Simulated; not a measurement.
# Collinear magnetic orders of FeI2, part 2 of 2

Aim: find out whether FeI2 carries moments, and which collinear order costs least.

Plane-wave spin-polarised DFT; first run at PBE with U = 4.5 eV on Fe d; each input names its own settings.

So far, largest site moment (μB): step 2 (start 1: ferro +) 3.66.

The database entry behind the starting cell has ideal inner coordinates that were not refined, so it need not match the best structure at ambient conditions.

In doubt: couplings from runs with rigid moments are approximate, which bears on exchange couplings and what follows from them.

### Step 3. Run 2 (antiferro q=(0,1/2,0) +−)

Level of this step: PBE with U = 4.5 eV on Fe d; plane-wave spin-polarised DFT, collinear, default PAW files, self-consistent single point.

Wavevectors q are in fractions of the reciprocal vectors of the first cell as typed.

Now an order with opposed moments, at the same cutoff and smearing.

The shells start from the occupation matrices of the lowest run so far, in the hope that the orders share one orbital state.

This order needs a doubled cell of 6 atoms.

input.yaml

```yaml
crystal:
  lattice:
    - [4.04, 0.0, 0.0]
    - [-4.04, 6.9974852626, 0.0]
    - [0.0, 0.0, 6.75]
  atoms:
    - { symbol: Fe, position: [0.0, 0.0, 0.0], spin: 4.0 }
    - { symbol: Fe, position: [0.0, 0.5, 0.0], spin: -4.0 }
    - { symbol: I, position: [0.3333333333, 0.3333333334, 0.25] }
    - { symbol: I, position: [0.3333333333, 0.8333333333, 0.25] }
    - { symbol: I, position: [0.6666666667, 0.1666666666, 0.75] }
    - { symbol: I, position: [0.6666666667, 0.6666666666, 0.75] }
magnetization:
  spin_polarized: true
kpoints:
  mp_grid: { grid: [6, 3, 4] }
hamiltonian:
  xc: pbe
  hubbard:
    occupation_matrices:
      a0_more:
        matrix:
          - [0.998, 0.0, 0.0, 0.0, 0.0]
          - [0.0, 0.9979, 0.0, 0.0001, 0.0]
          - [0.0, 0.0, 0.9979, 0.0002, 0.0001]
          - [0.0, 0.0001, 0.0002, 0.9975, -0.0002]
          - [0.0, 0.0, 0.0001, -0.0002, 0.9978]
      a0_less:
        matrix:
          - [0.0216, 0.0064, -0.0037, -0.002, 0.0034]
          - [0.0064, 0.1809, 0.1319, -0.1824, -0.0637]
          - [-0.0037, 0.1319, 0.3332, -0.2744, -0.1824]
          - [-0.002, -0.1824, -0.2744, 0.5657, 0.3031]
          - [0.0034, -0.0637, -0.1824, 0.3031, 0.2156]
    sites:
      - { site: 0, l: d, u_eff: 4.5, starting_ns: [{ spin: up, occupation_matrix: a0_more }, { spin: down, occupation_matrix: a0_less }] }
      - { site: 1, l: d, u_eff: 4.5, starting_ns: [{ spin: up, occupation_matrix: a0_less }, { spin: down, occupation_matrix: a0_more }] }
scf:
  occupations: { method: fermi_dirac, width: 0.1 }
  lower_state_search: "off"
checkpoint:
  write: ground.run
  compress: false
  write_wavefunctions: false
  write_every: 100000
```

On the command line:

```bash
dft run input.yaml --threads 2 --pin off --max-ram 5120MiB --backend cpu --events-out ev --progress --plain --runs-dir out
```

Numbers of over 12 decimals in the logs are rounded to 6 here.

Output:

```text
Warning: crystal.symmetry: narrowed to the stabiliser of the occupation matrices — unitary ops 4 → 2, anti-unitary 4 → 2; lowered by the specified shells (site 0, l: d), (site 1, l: d); largest admitted image defect 4.4e-16, smallest excluded 6.1e-1 — at a splitting's scale: the group the occupation matrices' own texture admits
[...]
Crystal: 6 atoms, lattice volume = 190.821 Å³
Basis set: ecut = 420 eV, 3761 PW (Γ)
Bands: 65, of which v1, the nominal top of the filled ones, is band 50 counted from 1 (49 counted from 0)
Symmetry: 2 space group operations
k-points: 38 of 72
[...]
Starting moments: Σ|m| = 8 μB on 2 of 6 sites
[...]
WARN: the translation (0, 0.5, 0) carries every atom to within crystal.symmetry.tolerance of an atom of its element with the starting moment reversed, but both spin channels are solved: site 2 translated lies 7.07e-11 (fractional; 3.50e-10 Å) from site 3 (counted from 0 in this solve's list of atoms, which can differ from the deck's where the deck declares a space group, asks for a supercell or sets defects), and one [...]
SCF iter   1: F=—  HF=-39015.297811 eV  |F-HF|=—  |Δ(HF+E_count)|=         —  Δρ=1.13e-1 (↑1.13e-1 ↓1.13e-1)  dr2=9.12e1  dr2_m=8.44e0  M=0.000 μB ∫|m|=4.395 μB  β_m=0.30  ethr=3.10e-3  ⟨swp⟩=6.7  Hψ=19415  notcnv=0  defer=200
[...]
SCF iter  16: F=-39011.102755 eV  HF=-39011.102755 eV  |F-HF|=3.24e-8  |Δ(HF+E_count)|=   4.56e-7  Δρ=5.22e-6 (↑5.22e-6 ↓5.20e-6)  dr2=6.10e-8  dr2_m=1.80e-8  M=-0.000 μB ∫|m|=7.735 μB  ethr=8.24e-11  ⟨swp⟩=3.0  Hψ=12725  notcnv=0
SCF 1 converged in 16 iterations: F = -39011.102755 eV  dr2 = 6.10e-8
[...]
SCF converged after 16 iterations
Magnetization: -0.0000 μB (50.0000 up, 50.0000 down)
Absolute magnetization: 7.7343 μB (∫|ρ↑−ρ↓|, with the PAW one-centre terms)
[...]
Per-site moments (μB) at R_I (Å): [(3.651996, 1.187555), (-3.651998, 1.187555), (-0.019730, 1.187555), (0.019731, 1.187555), (0.019731, 1.187555), (-0.019730, 1.187555)]
Free energy (F): -39011.102755 eV
[...]
Internal energy: -39011.102729 eV  (E = F + TS)
E sigma→0 (E₀):  -39011.102742 eV
Entropy (-TS):   -0.000026 eV (-0.004 meV/atom)
Fermi energy:    7.914062 eV
[...]
--- Specified on-site occupations, and those of the state reported ---
  electrons in the specified blocks: 12.6122 specified, 12.6219 found
  site 1 (l=d) ↑: largest change of an orbital's occupation 0.0041; electrons 1.3170 specified, 1.3198 found; spectral distance 0.0029
  site 0 (l=d) ↓: largest change of an orbital's occupation 0.0041; electrons 1.3170 specified, 1.3198 found; spectral distance 0.0029
[...]
Occupation matrices written to <dir>
```

Run time: 22 s. Hardware: 2 threads of Intel Xeon 6975P-C (Granite Rapids), shared host; peak memory 1.1 GiB; 44 s of CPU time.

Site moment by atom:

| atom | site moment (μB) |
| --- | --- |
| Fe1 | 3.65 |
| Fe2 | -3.65 |
| I3 | -0.02 |
| I4 | 0.02 |
| I5 | 0.02 |
| I6 | -0.02 |

The run ends antiferromagnetic, with moments up to 3.65 μB, 0.877 meV an atom below the first run in free energy.

### Step 4. Start 3: ferro +

The density is converged from the given moments; the state reached depends on that start.

The same order again, its shells started from the orbital state of the lowest run.

input.yaml

```yaml
crystal:
  lattice:
    - [4.04, 0.0, 0.0]
    - [-2.02, 3.4987426313, 0.0]
    - [0.0, 0.0, 6.75]
  atoms:
    - { symbol: Fe, position: [0.0, 0.0, 0.0], spin: 4.0 }
    - { symbol: I, position: [0.3333333333, 0.6666666667, 0.25] }
    - { symbol: I, position: [0.6666666667, 0.3333333333, 0.75] }
magnetization:
  spin_polarized: true
kpoints:
  mp_grid: { grid: [6, 6, 4] }
hamiltonian:
  xc: pbe
  hubbard:
    occupation_matrices:
      a0_more:
        matrix:
          - [0.998, 0.0, 0.0, 0.0, 0.0]
          - [0.0, 0.9978, 0.0, 0.0002, 0.0]
          - [0.0, 0.0, 0.9979, 0.0002, 0.0002]
          - [0.0, 0.0002, 0.0002, 0.9975, -0.0002]
          - [0.0, 0.0, 0.0002, -0.0002, 0.9978]
      a0_less:
        matrix:
          - [0.0232, 0.0081, -0.0029, -0.0035, 0.0028]
          - [0.0081, 0.1812, 0.1292, -0.1808, -0.0633]
          - [-0.0029, 0.1292, 0.3316, -0.2752, -0.1824]
          - [-0.0035, -0.1808, -0.2752, 0.5666, 0.3042]
          - [0.0028, -0.0633, -0.1824, 0.3042, 0.2172]
    sites:
      - { site: 0, l: d, u_eff: 4.5, starting_ns: [{ spin: up, occupation_matrix: a0_more }, { spin: down, occupation_matrix: a0_less }] }
scf:
  occupations: { method: fermi_dirac, width: 0.1 }
  lower_state_search: "off"
checkpoint:
  write: ground.run
  compress: false
  write_wavefunctions: false
  write_every: 100000
```

Output:

```text
[...]
Crystal: 3 atoms, lattice volume = 95.411 Å³
Basis set: ecut = 420 eV, 1883 PW (Γ)
Bands: 33, of which v1, the nominal top of the filled ones, is band 25 counted from 1 (24 counted from 0)
Symmetry: 2 space group operations
k-points: 76 of 144
[...]
Starting moments: Σ|m| = 4 μB on 1 of 3 sites
[...]
Free energy (F): -19505.548746 eV
[...]
Internal energy: -19505.548713 eV  (E = F + TS)
E sigma→0 (E₀):  -19505.548730 eV
Entropy (-TS):   -0.000033 eV (-0.011 meV/atom)
Fermi energy:    7.886300 eV
[...]
--- Specified on-site occupations, and those of the state reported ---
  electrons in the specified blocks: 6.3088 specified, 6.3086 found
[...]
Occupation matrices written to <dir>
[key lines of the parts left out:]
SCF converged after 11 iterations
Magnetization: 4.0000 μB (27.0000 up, 23.0000 down)
```

Wall time 7.8 s (2 threads); peak memory 0.69 GiB; 15 s of CPU time.

Site moment by atom:

```
atom  site moment (μB)
 Fe1              3.66
  I2              0.08
  I3              0.08
```

The run ends ferromagnetic, with moments up to 3.66 μB.

It ends on the same state as the earlier run of this order.

### Step 5. Energies of the orders

Lowest of the starts tried; no proof of the ground state. Ranking, by row:

```
             typed order        final state  order kept  energy over the lowest (meV an atom)  energy (meV a magnetic atom)  largest moment (μB)  net moment (μB a cell)  atoms
antiferro q=(0,1/2,0) +-  antiferromagnetic         yes                                     0                             0                3.652                       0      6
                 ferro +      ferromagnetic         yes                                 0.877                         2.631                3.661                       4      3
```

### Step 6. Outcome

```
lowest state found                : antiferromagnetic (typed antiferro q=(0,1/2,0) +−)
largest site moment in that state : 3.65 μB
net moment a cell in that state   : 0 μB
next state                        : ferromagnetic, 2.63 meV a magnetic atom higher
```

**Reading.** Of the runs that finished, the antiferromagnetic state from the start «antiferro q=(0,1/2,0) +−» lies lowest, with moments up to 3.65 μB, 2.6 meV a magnetic atom below the next, a ferromagnetic state. The moments on Fe change by no more than 1 % between the orders, so they keep their size. A coupling run on the lowest state with moments reads a negative rotation (-2.3 meV a cell at q = (0.25, -0.25, -0.50) of its cell, a point of a coarse mesh), so another order, collinear or not, may lie lower; for orders in the ranking the self-consistent energies outweigh this reading.

To bear in mind: Only the starts of this study were tried; further patterns, canted and longer-period orders are not in the ranking. The cell is a database entry; whether it is the phase that this substance takes at low temperature was not checked, so the results belong to this structure alone. The program's own search for lower states was off in the run that this rests on.

[Logs and program files are shortened in this print: banners, set-up blocks, solver, clock and traceback lines can be left out without a mark of their own.]

[Logs are printed without paths, hosts, clocks, repeated set-up lines and the standing remarks that a program may print on its own settings, such as how far it seeks lower states.]

[Hosts, paths, dates, database ids (printed as entryN), source tags and the programs' standing remarks are cut or masked in the printed files.]

[Where a cell is said to come from a database of computed structures, the database is the Materials Project.]
